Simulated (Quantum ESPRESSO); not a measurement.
# SnS: valence-band photoemission, part 12 of 16

What would valence photoemission of SnS look like, and what sets its shape?

What experiments report for this system:
- Spin–orbit splitting, Sn 3d core-level splitting (3d3/2 - 3d5/2): 8.5 eV (XPS, Al Kalpha; single crystal exfoliated in UHV; 300 K; atomic-like core-level splitting, not a band splitting). “Linear dichroism of the optical properties of SnS and SnSe van der Waals crystals”, 2024, arxiv:2409.17412.

Quantum ESPRESSO 7.5; DFT, PBEsol, plane waves, ultrasoft GBRV pseudopotentials, scalar-relativistic (the session's first sound run).

So far. Step 11 (With LDA: bands): The path shows an indirect gap of 0.77 eV (valence top between Γ and Z, conduction bottom between Y and Γ). The least direct gap is 0.88 eV. Step 12 (Other settings: self-consistent run: degauss = 0.00073): Against step 2 (now smearing width 0.01 eV), the free energy stays within 0.05 meV an atom and the gap on the k-mesh stays at 0.79 eV.

## 13. Other settings: levels for the DOS: degauss = 0.00073

Level of this step: DFT, PBEsol, plane waves, ultrasoft GBRV pseudopotentials, scalar-relativistic; changed: degauss = 0.00073 (Quantum ESPRESSO).

The levels for the density of states are solved on the fixed potential, without another SCF cycle.

File nscf.in:

```
&control
  calculation = 'nscf'
  prefix = 'pes'
  outdir = './tmp'
  pseudo_dir = './pp'
  verbosity = 'high'
/
&system
  ibrav = 0
  nat = 8
  ntyp = 2
  ecutwfc = 40.0
  ecutrho = 200.0
  occupations = 'smearing'
  nbnd = 60
  smearing = 'fd'
  degauss = 0.00073
/
&electrons
  conv_thr = 4.8e-08
  mixing_beta = 0.5
  electron_maxstep = 120
  diago_full_acc = .true.
/
ATOMIC_SPECIES
Sn 118.7100 sn_pbesol_v1.4.uspp.F.UPF
S 32.0600 s_pbesol_v1.4.uspp.F.UPF
CELL_PARAMETERS angstrom
 11.200000000 0.000000000 0.000000000
 0.000000000 3.987000000 0.000000000
 0.000000000 0.000000000 4.334000000
ATOMIC_POSITIONS crystal
Sn 0.880600000 0.750000000 0.880200000
Sn 0.619400000 0.250000000 0.380200000
Sn 0.380600000 0.750000000 0.619800000
Sn 0.119400000 0.250000000 0.119800000
S 0.149200000 0.750000000 0.520700000
S 0.350800000 0.250000000 0.020700000
S 0.649200000 0.750000000 0.979300000
S 0.850800000 0.250000000 0.479300000
K_POINTS automatic
4 10 8 0 0 0
```

Run with:

```bash
OMP_NUM_THREADS=1 mpirun -n 4 pw.x -nk 4 -in nscf.in > nscf.out
```

What it wrote:

```text
[banner, memory and clock lines left out]
Program PWSCF v.7.5 starts

          URL

     Atomic positions and unit cell read from directory:
     ./tmp/pes.save/

     Message from routine setup:
     using ibrav=0 with symmetry is DISCOURAGED, use correct ibrav instead

     G-vector sticks info

     bravais-lattice index     =            0
     lattice parameter (alat)  =      21.1649  a.u.
     unit-cell volume          =    1306.0198 (a.u.)^3
     number of atoms/cell      =            8
     number of atomic types    =            2
     number of electrons       =        80.00
     number of Kohn-Sham states=           60
     kinetic-energy cutoff     =      40.0000  Ry
     charge density cutoff     =     200.0000  Ry
     Exchange-correlation= SLA  PW   PSX  PSC
                           (   1   4  10   8   0   0   0)

     celldm(1)=  21.164933  celldm(2)=   0.000000  celldm(3)=   0.000000
     celldm(4)=   0.000000  celldm(5)=   0.000000  celldm(6)=   0.000000

     crystal axes: (cart. coord. in units of alat)
               a(1) = (   1.000000   0.000000   0.000000 )
               a(2) = (   0.000000   0.355982   0.000000 )
               a(3) = (   0.000000   0.000000   0.386964 )

     reciprocal axes: (cart. coord. in units 2 pi/alat)
               b(1) = (  1.000000  0.000000  0.000000 )
               b(2) = (  0.000000  2.809130  0.000000 )
               b(3) = (  0.000000  0.000000  2.584218 )

     PseudoPot. # 1 for Sn read from file:
     ./pp/sn_pbesol_v1.4.uspp.F.UPF
     Pseudo is Ultrasoft + core correction, Zval = 14.0
     Generated by new atomic code, or converted to UPF format
     Using radial grid of  891 points,  6 beta functions with:
                l(1) =   0
                l(2) =   0
                l(3) =   1
                l(4) =   1
                l(5) =   2
                l(6) =   2
     Q(r) pseudized with  8 coefficients,  rinner =    1.350   1.350   1.350
                                                       1.350   1.350

     PseudoPot. # 2 for S  read from file:
     ./pp/s_pbesol_v1.4.uspp.F.UPF
     Pseudo is Ultrasoft + core correction, Zval =  6.0
     Generated by new atomic code, or converted to UPF format
     Using radial grid of  907 points,  6 beta functions with:
                l(1) =   0
                l(2) =   0
                l(3) =   1
                l(4) =   1
                l(5) =   2
                l(6) =   2
     Q(r) pseudized with  8 coefficients,  rinner =    1.300   1.300   1.300
                                                       1.300   1.300

     atomic species   valence    mass     pseudopotential
     Sn               14.00   118.71000     Sn( 1.00)
     S                 6.00    32.06000     S ( 1.00)

      8 Sym. Ops., with inversion, found ( 6 have fractional translation)

                                    s                        frac. trans.

      isym =  1     identity

 cryst.   s( 1) = (     1          0          0      )
                  (     0          1          0      )
                  (     0          0          1      )

 cart.    s( 1) = (  1.0000000  0.0000000  0.0000000 )
                  (  0.0000000  1.0000000  0.0000000 )
                  (  0.0000000  0.0000000  1.0000000 )

      isym =  2     180 deg rotation - cart. axis [0,0,1]

 cryst.   s( 2) = (    -1          0          0      )    f =(  0.5000000 )
                  (     0         -1          0      )       ( -0.0000000 )
                  (     0          0          1      )       (  0.5000000 )

 cart.    s( 2) = ( -1.0000000  0.0000000  0.0000000 )    f =(  0.5000000 )
                  (  0.0000000 -1.0000000  0.0000000 )       ( -0.0000000 )
                  (  0.0000000  0.0000000  1.0000000 )       (  0.1934821 )

      isym =  3     180 deg rotation - cart. axis [0,1,0]

 cryst.   s( 3) = (    -1          0          0      )    f =(  0.0000000 )
                  (     0          1          0      )       (  0.5000000 )
                  (     0          0         -1      )       (  0.0000000 )

 cart.    s( 3) = ( -1.0000000  0.0000000  0.0000000 )    f =(  0.0000000 )
                  (  0.0000000  1.0000000  0.0000000 )       (  0.1779911 )
                  (  0.0000000  0.0000000 -1.0000000 )       (  0.0000000 )

      isym =  4     180 deg rotation - cart. axis [1,0,0]

 cryst.   s( 4) = (     1          0          0      )    f =(  0.5000000 )
                  (     0         -1          0      )       (  0.5000000 )
                  (     0          0         -1      )       (  0.5000000 )

 cart.    s( 4) = (  1.0000000  0.0000000  0.0000000 )    f =(  0.5000000 )
                  (  0.0000000 -1.0000000  0.0000000 )       (  0.1779911 )
                  (  0.0000000  0.0000000 -1.0000000 )       (  0.1934821 )

      isym =  5     inversion

 cryst.   s( 5) = (    -1          0          0      )
                  (     0         -1          0      )
                  (     0          0         -1      )

 cart.    s( 5) = ( -1.0000000  0.0000000  0.0000000 )
                  (  0.0000000 -1.0000000  0.0000000 )
                  (  0.0000000  0.0000000 -1.0000000 )

      isym =  6     inv. 180 deg rotation - cart. axis [0,0,1]

 cryst.   s( 6) = (     1          0          0      )    f =(  0.5000000 )
                  (     0          1          0      )       (  0.0000000 )
                  (     0          0         -1      )       (  0.5000000 )

 cart.    s( 6) = (  1.0000000  0.0000000  0.0000000 )    f =(  0.5000000 )
                  (  0.0000000  1.0000000  0.0000000 )       (  0.0000000 )
                  (  0.0000000  0.0000000 -1.0000000 )       (  0.1934821 )

      isym =  7     inv. 180 deg rotation - cart. axis [0,1,0]

 cryst.   s( 7) = (     1          0          0      )    f =(  0.0000000 )
                  (     0         -1          0      )       (  0.5000000 )
                  (     0          0          1      )       (  0.0000000 )

 cart.    s( 7) = (  1.0000000  0.0000000  0.0000000 )    f =(  0.0000000 )
                  (  0.0000000 -1.0000000  0.0000000 )       (  0.1779911 )
                  (  0.0000000  0.0000000  1.0000000 )       (  0.0000000 )

      isym =  8     inv. 180 deg rotation - cart. axis [1,0,0]

 cryst.   s( 8) = (    -1          0          0      )    f =(  0.5000000 )
                  (     0          1          0      )       (  0.5000000 )
                  (     0          0          1      )       (  0.5000000 )

 cart.    s( 8) = ( -1.0000000  0.0000000  0.0000000 )    f =(  0.5000000 )
                  (  0.0000000  1.0000000  0.0000000 )       (  0.1779911 )
                  (  0.0000000  0.0000000  1.0000000 )       (  0.1934821 )

[...]
k = 0.0000 0.0000 0.3230 (  5585 PWs)   bands (ev):

   -13.0357 -13.0170 -13.0142 -13.0050 -13.0031 -12.9983 -12.9967 -12.9909
   -12.9900 -12.9863 -12.9860 -12.9746 -12.9713 -12.9678 -12.9458 -12.9428
[...]
15.4317  16.3836  16.4727  16.8497

     occupation numbers
[...]
0.0000   0.0000   0.0000   0.0000

          k = 0.0000 0.0000 0.6461 (  5590 PWs)   bands (ev):

[...]
15.5862  15.9730  16.7558  17.0019

     occupation numbers
[...]
0.0000   0.0000   0.0000   0.0000

          k = 0.0000 0.0000 0.9691 (  5600 PWs)   bands (ev):

[...]
16.2268  16.2346  16.8745  17.1901

     occupation numbers
[...]
0.0000   0.0000   0.0000   0.0000

          k = 0.0000 0.0000-1.2921 (  5600 PWs)   bands (ev):

[...]
16.4312  16.4312  17.4307  17.4307

     occupation numbers
[...]
0.0000   0.0000   0.0000   0.0000

          k = 0.0000 0.2809 0.0000 (  5571 PWs)   bands (ev):

[...]
15.0405  16.5475  16.6772  16.9314

     occupation numbers
[...]
0.0000   0.0000   0.0000   0.0000

          k = 0.0000 0.2809 0.3230 (  5586 PWs)   bands (ev):

[...]
15.3166  16.5512  16.7340  16.9141

     occupation numbers
[...]
0.0000   0.0000   0.0000   0.0000

          k = 0.0000 0.2809 0.6461 (  5596 PWs)   bands (ev):

[...]
15.8493  16.4613  16.5189  17.1131

     occupation numbers
[...]
0.0000   0.0000   0.0000   0.0000

          k = 0.0000 0.2809 0.9691 (  5607 PWs)   bands (ev):

[...]
occupation numbers
[...]
k = 0.0000 0.2809-1.2921 (  5588 PWs)   bands (ev):

[...]
occupation numbers
[...]
k = 0.0000 0.5618 0.0000 (  5589 PWs)   bands (ev):

[...]
occupation numbers
[...]
k = 0.0000 0.5618 0.3230 (  5588 PWs)   bands (ev):

[...]
occupation numbers
[...]
k = 0.0000 0.5618 0.6461 (  5581 PWs)   bands (ev):

[...]
occupation numbers
[...]
k = 0.0000 0.5618 0.9691 (  5593 PWs)   bands (ev):

[...]
occupation numbers
[...]
k = 0.0000 0.5618-1.2921 (  5608 PWs)   bands (ev):

[...]
occupation numbers
[...]
k = 0.0000 0.8427 0.0000 (  5599 PWs)   bands (ev):

[...]
occupation numbers
[...]
k = 0.0000 0.8427 0.3230 (  5564 PWs)   bands (ev):

[...]
k = 0.0000 0.8427 0.6461 (  5575 PWs)   bands (ev):

[...]
k = 0.0000 0.8427 0.9691 (  5584 PWs)   bands (ev):

[...]
k = 0.0000 0.8427-1.2921 (  5570 PWs)   bands (ev):

[...]
k = 0.0000 1.1237-1.2921 (  5548 PWs)   bands (ev):

[...]
k = 0.0000-1.4046 0.0000 (  5556 PWs)   bands (ev):

[...]
k = 0.0000-1.4046 0.3230 (  5578 PWs)   bands (ev):

[...]
k = 0.0000-1.4046 0.6461 (  5558 PWs)   bands (ev):

[...]
k = 0.0000-1.4046 0.9691 (  5556 PWs)   bands (ev):

[...]
k = 0.0000-1.4046-1.2921 (  5556 PWs)   bands (ev):

[...]
k = 0.2500 0.0000-1.2921 (  5598 PWs)   bands (ev):

[...]
k = 0.2500 0.2809-1.2921 (  5600 PWs)   bands (ev):

[...]
k = 0.2500 0.5618-1.2921 (  5586 PWs)   bands (ev):

[...]
k = 0.2500 0.8427 0.0000 (  5581 PWs)   bands (ev):

[...]
k = 0.2500 0.8427 0.3230 (  5570 PWs)   bands (ev):

[...]
k = 0.2500 0.8427 0.6461 (  5570 PWs)   bands (ev):

[...]
k = 0.2500 0.8427 0.9691 (  5582 PWs)   bands (ev):

[...]
k = 0.2500 0.8427-1.2921 (  5570 PWs)   bands (ev):

[...]
k = 0.2500 1.1237 0.0000 (  5580 PWs)   bands (ev):

[...]
k = 0.2500 1.1237 0.3230 (  5557 PWs)   bands (ev):

[...]
k = 0.2500 1.1237 0.6461 (  5559 PWs)   bands (ev):

[...]
k = 0.2500 1.1237 0.9691 (  5567 PWs)   bands (ev):

[...]
k = 0.2500 1.1237-1.2921 (  5586 PWs)   bands (ev):

[...]
k = 0.2500-1.4046 0.0000 (  5592 PWs)   bands (ev):

[...]
k = 0.2500-1.4046 0.3230 (  5568 PWs)   bands (ev):

[...]
k = 0.2500-1.4046 0.6461 (  5556 PWs)   bands (ev):

[...]
k = 0.2500-1.4046 0.9691 (  5562 PWs)   bands (ev):

[...]
k = 0.2500-1.4046-1.2921 (  5576 PWs)   bands (ev):

[...]
k =-0.5000 0.0000 0.0000 (  5578 PWs)   bands (ev):

[...]
k =-0.5000 0.0000 0.3230 (  5592 PWs)   bands (ev):

[...]
k =-0.5000 0.0000 0.6461 (  5584 PWs)   bands (ev):

[...]
k =-0.5000 0.0000 0.9691 (  5586 PWs)   bands (ev):

[...]
k =-0.5000 0.0000-1.2921 (  5604 PWs)   bands (ev):

[...]
k =-0.5000 0.2809 0.0000 (  5590 PWs)   bands (ev):

[...]
k =-0.5000 0.2809 0.3230 (  5584 PWs)   bands (ev):

[...]
k =-0.5000 0.2809 0.6461 (  5582 PWs)   bands (ev):

[...]
k =-0.5000 0.2809 0.9691 (  5580 PWs)   bands (ev):

[...]
occupation numbers
[...]
k =-0.5000 0.2809-1.2921 (  5600 PWs)   bands (ev):

[...]
occupation numbers
[...]
k =-0.5000 0.5618 0.0000 (  5598 PWs)   bands (ev):

[...]
occupation numbers
[...]
k =-0.5000 0.5618 0.3230 (  5592 PWs)   bands (ev):

[...]
occupation numbers
[...]
k =-0.5000 0.5618 0.6461 (  5556 PWs)   bands (ev):

[...]
16.4676  16.4676  16.7967  16.7967

     occupation numbers
[...]
0.0000   0.0000   0.0000   0.0000

          k =-0.5000 0.5618 0.9691 (  5572 PWs)   bands (ev):

[...]
16.5696  16.5696  17.3575  17.3575

     occupation numbers
[...]
0.0000   0.0000   0.0000   0.0000

          k =-0.5000 0.5618-1.2921 (  5588 PWs)   bands (ev):

[...]
16.7356  16.7356  17.9155  17.9155

     occupation numbers
[...]
0.0000   0.0000   0.0000   0.0000

          k =-0.5000 0.8427 0.0000 (  5592 PWs)   bands (ev):

[...]
15.9029  15.9029  17.3046  17.3046

     occupation numbers
[...]
1.0000   1.0000   1.0000   1.0000   1.0000   1.0000   1.0000   1.0000
     1.0000   1.0000   1.0000   1.0000   1.0000   1.0000   1.0000   1.0000
     1.0000   1.0000   1.0000   1.0000   1.0000   1.0000   1.0000   1.0000
     1.0000   1.0000   1.0000   1.0000   1.0000   1.0000   1.0000   1.0000
     0.0000   0.0000   0.0000   0.0000   0.0000   0.0000   0.0000   0.0000
     0.0000   0.0000   0.0000   0.0000   0.0000   0.0000   0.0000   0.0000
     0.0000   0.0000   0.0000   0.0000

          k =-0.5000 0.8427 0.3230 (  5584 PWs)   bands (ev):

   -13.0189 -13.0189 -13.0122 -13.0122 -12.9984 -12.9984 -12.9939 -12.9939
   -12.9870 -12.9870 -12.9798 -12.9798 -12.9654 -12.9654 -12.9486 -12.9486
   -1
```

Elapsed: 2.7 min, on 4 MPI ranks of Arm Neoverse V2, shared host; 11 min of CPU time.

Numbers from this step:

| Quantity | Value |
| --- | --- |
| Fermi energy | 8.419 eV |

(Part 12 of 16 ends here.)

[Logs are printed without paths, hosts, clocks, repeated set-up lines and the standing remarks that a program may print on its own settings, such as how far it seeks lower states.]

[Hosts, paths, dates, database ids (printed as entryN), source tags and the programs' standing remarks are cut or masked in the printed files.]

[Maps of the electrostatic potential energy from the unnamed code leave out the sawtooth potential of an applied field or a dipole correction, so their vacuum need not be flat; work functions include it.]

[Peak lists hold at most the 14 tallest peaks of each spectrum; further lines can be left out.]
